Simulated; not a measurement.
**Charge state +1 of H_Br in Li6MgBr8 (Fm-3m)**

How does the lattice of Li6MgBr8 (Fm-3m) respond to H_Br at charge +1, and which states lie at the filling edge? The model is a cell of 60 host atoms with 1 Br taken out and 1 H put in.

Calculated with an electronic-structure code; plane-wave PAW DFT, PBEsol; relaxation and single points of a defect supercell at fixed charge in a uniform background.

## (1) The structure

The cell holds 60 atoms: 24 Li, 4 Mg, 31 Br and 1 H. Cell: a = 10.847 Å, b = 10.847 Å, c = 10.847 Å, α = 90.0°, β = 90.0°, γ = 90.0°. It derives from Li6MgBr8 (space group Fm-3m). Nearest the centre at fractional (0.500, 0.500, 0.755): H52 at 0.00 Å, Mg28 at 2.66 Å, Li12 at 2.71 Å, Li16 at 2.71 Å, Li7 at 2.71 Å, Li2 at 2.71 Å, Br40 at 3.76 Å, Br48 at 3.76 Å. The cell carries charge +1.

The host's dielectric constants go in as inputs: 3.52 for the electrons alone, 11.03 with the ions, from a response run on this crystal (DFPT, PBEsol) at that run's own cell.

The cell's shortest repeat is 10.8 Å.

The total moment is held at 1 μB.

## (2) Geometry, PBEsol

Each atom starts 0.05 Å or so off its site in a random direction: a symmetric start keeps its symmetry, and would miss off-centre moves and Jahn–Teller distortions. Forces are taken at one point at (¼, ¼, ¼). The cell holds 1 electron fewer than the neutral one, with a uniform background that keeps it neutral on the whole. The electron count is odd, so at least one spin is unpaired; this run locks the moment at 1 μB.

Input file qp1_M1.relax/input.yaml:

```yaml
crystal:
  lattice:
    - [10.84714592, 0.0, 0.0]
    - [0.0, 10.84714592, 0.0]
    - [0.0, 0.0, 10.84714592]
  atoms:
    - { symbol: Li, position: [0.25, 0.0, 0.25] }
    - { symbol: Li, position: [0.25, 0.5, 0.75] }
    - { symbol: Li, position: [0.75, 0.0, 0.75] }
    - { symbol: Li, position: [0.75, 0.5, 0.25] }
    - { symbol: Li, position: [0.0, 0.25, 0.25] }
    - { symbol: Li, position: [0.0, 0.75, 0.75] }
    - { symbol: Li, position: [0.5, 0.25, 0.75] }
    - { symbol: Li, position: [0.5, 0.75, 0.25] }
    - { symbol: Li, position: [0.0, 0.25, 0.75] }
    - { symbol: Li, position: [0.0, 0.75, 0.25] }
    - { symbol: Li, position: [0.5, 0.25, 0.25] }
    - { symbol: Li, position: [0.5, 0.75, 0.75] }
    - { symbol: Li, position: [0.25, 0.0, 0.75] }
    - { symbol: Li, position: [0.25, 0.5, 0.25] }
    - { symbol: Li, position: [0.75, 0.0, 0.25] }
    - { symbol: Li, position: [0.75, 0.5, 0.75] }
    - { symbol: Li, position: [0.25, 0.25, 0.0] }
    - { symbol: Li, position: [0.25, 0.75, 0.5] }
    - { symbol: Li, position: [0.75, 0.25, 0.5] }
    - { symbol: Li, position: [0.75, 0.75, 0.0] }
    - { symbol: Li, position: [0.25, 0.25, 0.5] }
    - { symbol: Li, position: [0.25, 0.75, 0.0] }
    - { symbol: Li, position: [0.75, 0.25, 0.0] }
    - { symbol: Li, position: [0.75, 0.75, 0.5] }
    - { symbol: Mg, position: [0.0, 0.0, 0.0] }
    - { symbol: Mg, position: [0.0, 0.5, 0.5] }
    - { symbol: Mg, position: [0.5, 0.0, 0.5] }
    - { symbol: Mg, position: [0.5, 0.5, 0.0] }
    - { symbol: Br, position: [0.25, 0.25, 0.25] }
    - { symbol: Br, position: [0.25, 0.75, 0.75] }
    - { symbol: Br, position: [0.75, 0.25, 0.75] }
    - { symbol: Br, position: [0.75, 0.75, 0.25] }
    - { symbol: Br, position: [0.25, 0.25, 0.75] }
    - { symbol: Br, position: [0.25, 0.75, 0.25] }
    - { symbol: Br, position: [0.75, 0.25, 0.25] }
    - { symbol: Br, position: [0.75, 0.75, 0.75] }
    - { symbol: Br, position: [0.0, 0.24494824, 0.0] }
    - { symbol: Br, position: [0.0, 0.74494824, 0.5] }
    - { symbol: Br, position: [0.5, 0.24494824, 0.5] }
    - { symbol: Br, position: [0.5, 0.74494824, 0.0] }
    - { symbol: Br, position: [0.25505176, 0.0, 0.5] }
    - { symbol: Br, position: [0.25505176, 0.5, 0.0] }
    - { symbol: Br, position: [0.75505176, 0.0, 0.0] }
    - { symbol: Br, position: [0.75505176, 0.5, 0.5] }
    - { symbol: Br, position: [0.24494824, 0.0, 0.0] }
    - { symbol: Br, position: [0.24494824, 0.5, 0.5] }
    - { symbol: Br, position: [0.74494824, 0.0, 0.5] }
    - { symbol: Br, position: [0.74494824, 0.5, 0.0] }
    - { symbol: Br, position: [0.0, 0.0, 0.75505176] }
    - { symbol: Br, position: [0.0, 0.5, 0.25505176] }
    - { symbol: Br, position: [0.5, 0.0, 0.25505176] }
    - { symbol: Br, position: [0.5, 0.5, 0.75505176] }
    - { symbol: Br, position: [0.0, 0.0, 0.24494824] }
    - { symbol: Br, position: [0.0, 0.5, 0.74494824] }
    - { symbol: Br, position: [0.5, 0.0, 0.74494824] }
    - { symbol: Br, position: [0.5, 0.5, 0.24494824] }
    - { symbol: Br, position: [0.0, 0.25505176, 0.5] }
    - { symbol: Br, position: [0.0, 0.75505176, 0.0] }
    - { symbol: Br, position: [0.5, 0.25505176, 0.0] }
    - { symbol: Br, position: [0.5, 0.75505176, 0.5] }
  supercell: [1, 1, 1]
  defects: [{ substitution: { at: 51, symbol: H } }]
total_charge: 1
basis:
  ecutwfc: 420
  xc_grid: 2
hamiltonian:
  xc: pbesol
kpoints:
  mp_grid: { grid: [1, 1, 1], shift: [0.25, 0.25, 0.25] }
magnetization:
  spin_polarized: true
  initial_magnetization: 1
  spin_locking: { lock_magnetization: hard }
scf:
  occupations: { method: fixed }
  max_iter: 80
output:
  forces: true
  charged_corrections: { epsilon: 3.52, static_epsilon: 11.03 }
relax:
  f_tol: 0.02
  max_steps: 80
  random_displacement: { amplitude: 0.05, seed: 4168 }
checkpoint:
  write: "../qp1_M1.relax.run"
  compress: false
  write_wavefunctions: true
  write_every: 100000
```

Run with:

```
dft run input.yaml --threads 4 --pin off --max-ram 7536MiB --backend cpu --events-out ev --progress --plain --runs-dir out
```

Numbers of over 12 decimals in the logs are rounded to 6 here.

Output:

```text
[... repeated set-up lines and file paths are left out, and long positions are rounded to six places ...]
Engine: dft, aarch64-unknown-linux-gnu
Pseudopotentials: kind: paw
Pseudopotential: Li, paw, valence charge 3, recommended cutoff 420 eV (normal), Li.paw
Pseudopotential: Mg, paw, valence charge 10, recommended cutoff 420 eV (normal), Mg.paw
Pseudopotential: Br, paw, valence charge 7, recommended cutoff 420 eV (normal), Br.paw
Pseudopotential: H, paw, valence charge 1, recommended cutoff 420 eV (normal), H.paw
Functional definition: PBEsol
  exchange = pbesol_x
  correlation = pbesol_c
Crystal: 60 atoms, lattice volume = 1276.281 Å³
Basis set: ecut = 420 eV, 24885 PW (Γ), exchange–correlation on 150×150×150 points (8 copies of the dense FFT grid, shifted against one another)
Bands: 225, of which v1, the nominal top of the filled ones, is band 165 counted from 1 (164 counted from 0)
Symmetry: 1 space group operations
k-points: 1
Non-local potential: Li, projectors of the file, l = 0: 3, l = 1: 2, l = 2: 1
Non-local potential: Mg, projectors of the file, l = 0: 3, l = 1: 2, l = 2: 1
Non-local potential: Br, projectors of the file, l = 0: 2, l = 1: 2, l = 2: 2
Non-local potential: H, projectors of the file, l = 0: 2, l = 1: 1
PAW form: soft (Blöchl's): semilocal exchange-correlation on the pseudo side does not see the compensation charge
PAW frozen core: Mg, regenerated for the run's functional, and the local potential with it (the file was generated under x = pbe(κ = 0.804, μ = 0.219515), c = pbe(β = 0.066725))
PAW frozen core: Br, regenerated for the run's functional, and the local potential with it (the file was generated under x = pbe(κ = 0.804, μ = 0.219515), c = pbe(β = 0.066725))
PAW one-centre angular grid: Li, 110 points (default); XC on 64 Gauss nodes
PAW one-centre angular grid: Mg, 110 points (default); XC on 64 Gauss nodes
PAW one-centre angular grid: Br, 110 points (default); XC on 64 Gauss nodes
PAW one-centre angular grid: H, 110 points (default); XC on 64 Gauss nodes
Starting moments: Σ|m| = 1 μB on 60 of 60 sites
Initial wavefunctions: pseudopotential atomic-orbital guess
Functional: x = pbesol(κ = 0.804, μ = 0.123457), c = pbesol(β = 0.046)
SCF iter   1: F=—  HF=-97467.043522 eV  |F-HF|=—  |Δ(HF+E_count)|=         —  Δρ=1.99e-2 (↑1.81e-2 ↓1.99e-2)  dr2=2.72e1  dr2_m=2.93e-2  M=1.000 μB ∫|m|=1.020 μB  β_m=0.30  ethr=3.10e-3  ⟨swp⟩=5.0  Hψ=1358  notcnv=0  defer=114
preconditioner: auto → Resta (q_TF=auto, 2.177 Å⁻¹)  ε∞=3.0  [insulator: Δε(μ)=0.015 eV  Ē_g=11.595 eV  n_scr=250 (ndim 8)  ℏωp=16.4 eV  f_vac=0.003  ε∞_Penn≈3.0]
spin=Collinear: Resta preconditioning applied to the charge; magnetization (m = ρ↑ − ρ↓) channel mixes plain (no charge-response kernel on spin).
SCF iter   2: F=—  HF=-97461.450240 eV  |F-HF|=—  |Δ(HF+E_count)|=    5.59e0  Δρ=1.32e-2 (↑1.18e-2 ↓1.32e-2)  dr2=9.38e0  dr2_m=1.05e-1  M=1.000 μB ∫|m|=1.015 μB  β_m=0.48  ethr=3.10e-3  ⟨swp⟩=3.0  Hψ=807  notcnv=0  defer=117
SCF iter   3: F=—  HF=-97458.937831 eV  |F-HF|=—  |Δ(HF+E_count)|=    2.51e0  Δρ=7.68e-3 (↑4.22e-3 ↓7.68e-3)  dr2=3.32e0  dr2_m=6.90e-2  M=1.000 μB ∫|m|=1.119 μB  β_m=0.45  ethr=2.85e-3  ⟨swp⟩=3.0  Hψ=641  notcnv=0  defer=114
SCF iter   4: F=—  HF=-97458.852368 eV  |F-HF|=—  |Δ(HF+E_count)|=   8.55e-2  Δρ=4.69e-3 (↑1.95e-3 ↓4.69e-3)  dr2=9.70e-1  dr2_m=6.72e-2  M=1.000 μB ∫|m|=1.046 μB  β_m=0.60  ethr=1.01e-3  ⟨swp⟩=3.0  Hψ=482  notcnv=0  defer=117
SCF iter   5: F=—  HF=-97458.779193 eV  |F-HF|=—  |Δ(HF+E_count)|=   7.32e-2  Δρ=2.65e-3 (↑7.57e-4 ↓2.65e-3)  dr2=2.94e-1  dr2_m=2.32e-2  M=1.000 μB ∫|m|=1.045 μB  β_m=0.62  ethr=2.95e-4  ⟨swp⟩=3.5  Hψ=445  notcnv=0  defer=117
SCF iter   6: F=—  HF=-97458.762813 eV  |F-HF|=—  |Δ(HF+E_count)|=   1.64e-2  Δρ=1.67e-3 (↑2.98e-4 ↓1.67e-3)  dr2=1.18e-1  dr2_m=9.25e-3  M=1.000 μB ∫|m|=1.045 μB  β_m=0.81  ethr=8.94e-5  ⟨swp⟩=3.5  Hψ=444  notcnv=0  defer=117
SCF iter   7: F=—  HF=-97458.754799 eV  |F-HF|=—  |Δ(HF+E_count)|=   8.01e-3  Δρ=8.58e-4 (↑1.25e-4 ↓8.58e-4)  dr2=3.25e-2  dr2_m=2.45e-3  M=1.000 μB ∫|m|=1.049 μB  β_m=0.86  ethr=3.60e-5  ⟨swp⟩=3.5  Hψ=506  notcnv=0  defer=117
SCF iter   8: F=—  HF=-97458.753326 eV  |F-HF|=—  |Δ(HF+E_count)|=   1.47e-3  Δρ=4.64e-4 (↑5.21e-5 ↓4.64e-4)  dr2=9.59e-3  dr2_m=6.81e-4  M=1.000 μB ∫|m|=1.054 μB  β_m=0.87  ethr=9.87e-6  ⟨swp⟩=3.5  Hψ=578  notcnv=0  defer=117
SCF iter   9: F=—  HF=-97458.751718 eV  |F-HF|=—  |Δ(HF+E_count)|=   1.61e-3  Δρ=2.67e-4 (↑1.83e-5 ↓2.67e-4)  dr2=3.38e-3  dr2_m=2.14e-4  M=1.000 μB ∫|m|=1.056 μB  β_m=0.93  ethr=2.92e-6  ⟨swp⟩=2.5  Hψ=550  notcnv=0  defer=117
SCF iter  10: F=—  HF=-97458.751620 eV  |F-HF|=—  |Δ(HF+E_count)|=   9.88e-5  Δρ=1.15e-4 (↑1.17e-5 ↓1.15e-4)  dr2=5.98e-4  dr2_m=3.83e-5  M=1.000 μB ∫|m|=1.057 μB  β_m=0.97  ethr=1.03e-6  ⟨swp⟩=2.5  Hψ=534  notcnv=0  defer=117
SCF iter  11: F=—  HF=-97458.751595 eV  |F-HF|=—  |Δ(HF+E_count)|=   2.50e-5  Δρ=2.27e-5 (↑4.43e-6 ↓2.27e-5)  dr2=2.15e-5  dr2_m=1.55e-6  M=1.000 μB ∫|m|=1.058 μB  β_m=0.98  ethr=1.82e-7  ⟨swp⟩=2.5  Hψ=534  notcnv=0  defer=117
SCF iter  12: F=-97458.751595 eV  HF=-97458.751595 eV  |F-HF|=4.19e-8  |Δ(HF+E_count)|=   2.28e-7  Δρ=1.97e-6 (↑1.64e-6 ↓1.97e-6)  dr2=2.84e-7  dr2_m=6.50e-9  M=1.000 μB ∫|m|=1.058 μB  ethr=3.04e-9  ⟨swp⟩=4.0  Hψ=1184  notcnv=0
SCF 1 converged in 12 iterations: F = -97458.751595 eV  dr2 = 2.84e-7
  greatest PAW one-centre occupation: 1.000 electrons in one spin orbital (limit 2), on the Mg atom at site 26 (counted from 0), in its partial waves of l = 0
relax step   1: F+E_penalty+E_count = -97458.75159493 eV  Δ(F+E_penalty+E_count) = +0.000e0 eV  max|allowed force component| = 6.433e-1 eV/Å  Δτ_max = 0.0000 Å  (12 SCF iters, dr2 threshold 1.00e-5 eV, accepted)
[... the SCF cycles and remarks between the steps are left out from here to the last step ...]
relax step   2: F+E_penalty+E_count = -97459.31931815 eV  Δ(F+E_penalty+E_count) = -5.677e-1 eV  max|allowed force component| = 1.422e-1 eV/Å  Δτ_max = 0.1946 Å  (6 SCF iters, dr2 threshold 2.59e-5 eV, accepted)
relax step   3: F+E_penalty+E_count = -97459.38427277 eV  Δ(F+E_penalty+E_count) = -6.495e-2 eV  max|allowed force component| = 9.029e-2 eV/Å  Δτ_max = 0.1072 Å  (7 SCF iters, dr2 threshold 1.26e-6 eV, accepted)
relax step   4: F+E_penalty+E_count = -97459.39540532 eV  Δ(F+E_penalty+E_count) = -1.113e-2 eV  max|allowed force component| = 9.808e-2 eV/Å  Δτ_max = 0.0872 Å  (7 SCF iters, dr2 threshold 5.09e-7 eV, accepted)
[...]
relax step   9: F+E_penalty+E_count = -97459.44156377 eV  Δ(F+E_penalty+E_count) = -2.774e-3 eV  max|allowed force component| = 3.332e-2 eV/Å  Δτ_max = 0.0985 Å  (7 SCF iters, accepted)
relax step  10: F+E_penalty+E_count = -97459.44988481 eV  Δ(F+E_penalty+E_count) = -8.321e-3 eV  max|allowed force component| = 6.007e-2 eV/Å  Δτ_max = 0.1487 Å  (9 SCF iters, accepted)
relax step  11: F+E_penalty+E_count = -97459.46659269 eV  Δ(F+E_penalty+E_count) = -1.671e-2 eV  max|allowed force component| = 7.926e-2 eV/Å  Δτ_max = 0.1984 Å  (8 SCF iters, dr2 threshold 3.61e-6 eV, accepted)
relax step  12: F+E_penalty+E_count = -97459.48365172 eV  Δ(F+E_penalty+E_count) = -1.706e-2 eV  max|allowed force component| = 7.082e-2 eV/Å  Δτ_max = 0.1967 Å  (7 SCF iters, dr2 threshold 6.28e-6 eV, accepted)
relax step  13: F+E_penalty+E_count = -97459.49867463 eV  Δ(F+E_penalty+E_count) = -1.502e-2 eV  max|allowed force component| = 4.831e-2 eV/Å  Δτ_max = 0.1973 Å  (6 SCF iters, dr2 threshold 4.00e-6 eV, accepted)
relax step  14: F+E_penalty+E_count = -97459.50888798 eV  Δ(F+E_penalty+E_count) = -1.021e-2 eV  max|allowed force component| = 5.693e-2 eV/Å  Δτ_max = 0.1925 Å  (7 SCF iters, dr2 threshold 1.09e-6 eV, accepted)
relax step  15: F+E_penalty+E_count = -97459.51492837 eV  Δ(F+E_penalty+E_count) = -6.040e-3 eV  max|allowed force component| = 6.880e-2 eV/Å  Δτ_max = 0.1917 Å  (7 SCF iters, dr2 threshold 1.51e-6 eV, accepted)
relax step  16: F+E_penalty+E_count = -97459.51982066 eV  Δ(F+E_penalty+E_count) = -4.892e-3 eV  max|allowed force component| = 3.564e-2 eV/Å  Δτ_max = 0.1265 Å  (6 SCF iters, dr2 threshold 4.73e-6 eV, accepted)
relax step  17: F+E_penalty+E_count = -97459.52079357 eV  Δ(F+E_penalty+E_count) = -9.729e-4 eV  max|allowed force component| = 8.015e-3 eV/Å  Δτ_max = 0.0453 Å  (6 SCF iters, accepted)
SCF iter   1: F=—  HF=-97459.521019 eV  |F-HF|=—  |Δ(HF+E_count)|=         —  Δρ=2.71e-4 (↑2.71e-4 ↓1.81e-4)  dr2=3.38e-4  dr2_m=5.09e-4  M=1.000 μB ∫|m|=1.050 μB  β_m=0.30  ethr=1.75e-6  ⟨swp⟩=5.0  Hψ=850  notcnv=0  defer=117
SCF iter   2: F=—  HF=-97459.521649 eV  |F-HF|=—  |Δ(HF+E_count)|=   6.30e-4  Δρ=1.99e-4 (↑1.99e-4 ↓1.31e-4)  dr2=1.76e-4  dr2_m=2.75e-4  M=1.000 μB ∫|m|=1.050 μB  β_m=0.65  ethr=1.03e-7  ⟨swp⟩=2.0  Hψ=740  notcnv=0  defer=117
SCF iter   3: F=—  HF=-97459.522382 eV  |F-HF|=—  |Δ(HF+E_count)|=   7.33e-4  Δρ=9.72e-6 (↑9.72e-6 ↓5.35e-6)  dr2=1.95e-6  dr2_m=3.17e-7  M=1.000 μB ∫|m|=1.050 μB  β_m=0.73  ethr=5.34e-8  ⟨swp⟩=3.0  Hψ=765  notcnv=0  defer=114
SCF iter   4: F=—  HF=-97459.521018 eV  |F-HF|=—  |Δ(HF+E_count)|=   1.36e-3  Δρ=2.64e-6 (↑2.64e-6 ↓2.13e-6)  dr2=2.84e-7  dr2_m=1.93e-8  M=1.000 μB ∫|m|=1.050 μB  β_m=0.86  ethr=5.91e-10  ⟨swp⟩=2.5  Hψ=585  notcnv=0  defer=111
SCF iter   5: F=-97459.521018 eV  HF=-97459.521018 eV  |F-HF|=8.73e-9  |Δ(HF+E_count)|=   1.45e-7  Δρ=5.55e-7 (↑5.12e-7 ↓5.55e-7)  dr2=2.33e-8  dr2_m=6.28e-10  M=1.000 μB ∫|m|=1.050 μB  ethr=3.04e-11  ⟨swp⟩=4.5  Hψ=1334  notcnv=0
SCF 18 converged in 5 iterations: F = -97459.521018 eV  dr2 = 2.33e-8
relax step  18: F+E_penalty+E_count = -97459.52101805 eV  Δ(F+E_penalty+E_count) = -2.245e-4 eV  max|allowed force component| = 5.779e-3 eV/Å  Δτ_max = 0.0254 Å  (5 SCF iters, accepted)
NSCF: frozen V_eff on 1 k-points
the band table was solved once a step of the walk had ended and its energy, with any forces and stress, was formed, with the checks that follow a solve (2535 applications of the Hamiltonian). They found nothing against the state; [...]
SCF converged after 5 iterations
Magnetization: 1.0000 μB (165.0000 up, 164.0000 down)
Absolute magnetization: 1.0433 μB (∫|ρ↑−ρ↓|, with the PAW one-centre terms)
Spin contamination: 0.0029 ħ² per cell (⟨S²⟩ above its minimum at these occupations)
Per-site moments (μB) at R_I (Å): [(-2.679782940019308e-6, 1.116023), (8.133517146134143e-6, 1.033726), (0.000288148, 1.109232), [... 57 left out ...]
Free energy (F): -97459.521018 eV
Harris-Foulkes:  -97459.521018 eV  (|F-HF|=8.73e-9)
Internal energy: -97459.521018 eV  (E = F + TS)
E sigma→0 (E₀):  -97459.521018 eV
Fermi energy:    2.584482 (↑ 2.584482, ↓ 2.152241) eV
--- Per-component energies (eV) ---
  E_band       = -4018.054393
  E_kinetic    = 4986.332870
  E_local      = -17312.332050  (includes V_loc(G=0)·N_el)
  E_nonlocal   = 1778.408538
  E_hartree    = 5505.461673
  E_xc         = -8499.808290
  E_vxc        = -3728.095008  (∫ρ·V_xc dr)
  E_paw        = -69884.936605  (= ΣΔE_a)
  E_vpaw       = -753.291258  (= ΣTr[D̂ρ^β])
  E_aug_tail   = -0.000594  (compensation charges beyond the density's cutoff)
  E_ewald      = -14035.742389
  E_core_change = 3.095829  (= ΣΔE_core)
  E_smearing   = -0.000000  (= −TS)
  E_closure    = -0.000000  (closes the sum)
  E_deformation_potential = 10.570931  (in the stress; not in F)
  Σ components = -97459.521018   (vs F -97459.521018, Δ=0.00e0)
--- Forces (eV/Å), atoms counted from 1 ---
  atom   1  Li    -0.00026730     0.00052124     0.00012460
  atom   2  Li     0.00065532     0.00015503    -0.00014369
  [... 4 atoms left out ...]
  atom   7  Li     0.00098984     0.00119184    -0.00042707
  [... 4 atoms left out ...]
  atom  12  Li    -0.00026432    -0.00004609    -0.00017981
  [... 3 atoms left out ...]
  atom  16  Li    -0.00151110     0.00093593     0.00075384
  [... 11 atoms left out ...]
  atom  28  Mg    -0.00132893     0.00117164     0.00237019
  [... 11 atoms left out ...]
  atom  40  Br     0.00127201    -0.00313830    -0.00365079
  [... 1 atom left out ...]
  atom  42  Br     0.00074697    -0.00056414    -0.00063644
  [... 5 atoms left out ...]
  atom  48  Br     0.00370460    -0.00061640     0.00396527
  [... 3 atoms left out ...]
  atom  52  H     -0.00359442     0.00096372    -0.00577956
  [... 6 atoms left out ...]
  atom  59  Br    -0.00003063    -0.00081918     0.00044428
  [... 1 atom left out ...]
  max |Σ_I F_I| component: 3.06e-5 eV/Å
--- Charged-cell corrections in eV (Makov–Payne, q = +1.000 e, ε = 11.030) ---
  F (periodic)     = -97459.521018  (uncorrected; the corrections below are reported, never added to it)
  E_corr1          = +0.170740  (monopole, q²α_M/2εL)
  F Makov-Payne    = -97459.350278  (F + E_corr1; no measured alignment; for a localised charge, not one spread in a band: unchecked)
  no potential alignment in this run, which stands beside a crystal: run the host's input off dft write-host-input, and read the two finished runs by dft place-levels (neither reads a slab, a wire or a sheet, whose cell leaves a vacuum)
--- Band table (eV) ---
  k-point 0 ↑: bands = ["-71.6135", "-71.5020", "-71.4818", "-71.4450", [... 217 left out ...] "10.9065", "10.9464", "10.9854", "10.9938"]
  k-point 0 ↓: bands = ["-71.6103", "-71.5019", "-71.4818", "-71.4450", [... 217 left out ...] "10.9263", "10.9553", "10.9951", "10.9982"]
--- Relaxed structure (18 steps of the walk, 17 accepted, 0 SCFs on fresh bases) ---
  F+E_penalty+E_count = -97459.52101805 eV   max|allowed force component| = 5.779e-3 eV/Å
  atoms:
    - { symbol: Li, position: [0.248037, -0.000460, 0.247542] }
    - { symbol: Li, position: [0.228583, 0.499461, 0.746967] }
    [... 4 atoms left out ...]
    - { symbol: Li, position: [0.499711, 0.231961, 0.748937] }
    [... 4 atoms left out ...]
    - { symbol: Li, position: [0.499902, 0.767289, 0.749210] }
    [... 3 atoms left out ...]
    - { symbol: Li, position: [0.764924, 0.499552, 0.742608] }
    [... 11 atoms left out ...]
    - { symbol: Mg, position: [0.495484, 0.499409, 0.021114] }
    [... 11 atoms left out ...]
    - { symbol: Br, position: [0.499665, 0.738902, -0.005405] }
    [... 1 atom left out ...]
    - { symbol: Br, position: [0.257941, 0.499373, -0.007807] }
    [... 5 atoms left out ...]
    - { symbol: Br, position: [0.742971, 0.499676, -0.007223] }
    [... 3 atoms left out ...]
    - { symbol: H, position: [0.591033, 0.497523, 0.854140] }
    [... 6 atoms left out ...]
    - { symbol: Br, position: [0.499469, 0.259820, -0.005414] }
    [... 1 atom left out ...]
```

It took 7.9 min on 4 threads of Arm Neoverse V1, shared host; peak memory 3 GiB; 31 min of CPU time.

Step by step:

```csv
step,energy less that of the first step (eV),largest force component (eV/Å)
1,0.0000,0.6433
2,-0.5677,0.1422
3,-0.6327,0.0903
4,-0.6438,0.0981
5,-0.6661,0.1084
6,-0.6840,0.0465
7,-0.6796,0.1592
8,-0.6872,0.0183
9,-0.6900,0.0333
10,-0.6983,0.0601
11,-0.7150,0.0793
12,-0.7321,0.0708
13,-0.7471,0.0483
14,-0.7573,0.0569
15,-0.7633,0.0688
16,-0.7682,0.0356
17,-0.7692,0.0080
18,-0.7694,0.0058
```

Relaxation step 7 was tried and not accepted.

The atoms that moved most (Å, from the sites as typed, ahead of the random displacement, the mean shift of all atoms taken out):

| atom | dx | dy | dz | length |
| --- | --- | --- | --- | --- |
| H52 | 0.984 | -0.021 | 1.075 | 1.457 |
| Li2 | -0.235 | 0.000 | -0.033 | 0.238 |
| Mg28 | -0.052 | -0.001 | 0.229 | 0.235 |
| Li12 | -0.004 | 0.193 | -0.009 | 0.193 |
| Li7 | -0.006 | -0.190 | -0.012 | 0.191 |
| Li16 | 0.159 | 0.001 | -0.080 | 0.178 |
| Br56 | -0.013 | 0.002 | 0.118 | 0.118 |
| Li4 | -0.012 | 0.001 | 0.103 | 0.104 |

The largest force component ends at 0.0058 eV/Å, within the tolerance of 0.02 eV/Å. The energy fell by 0.77 eV, counted from the randomly displaced start.

Neighbours of H52 at the end:

```
atom  distance (Å)
Mg28         2.087
Br48         2.231
Li16         2.241
Br59         3.155
Br40         3.187
 Li7         3.253
Li12         3.292
Br31         3.321
Br36         3.357
```

(Continued in part 2 of 2.)

[Logs are printed without paths, hosts, clocks, repeated set-up lines and the standing remarks that a program may print on its own settings, such as how far it seeks lower states.]

[Hosts, paths, dates, database ids (printed as entryN), source tags and the programs' standing remarks are cut or masked in the printed files.]

[A defect's name tells the site on which it was built; relaxed atoms can leave that site.]

[For some hosts the program warned that the k-mesh of the response run may be too coarse for force constants and the static dielectric constant; such warnings are not shown here.]
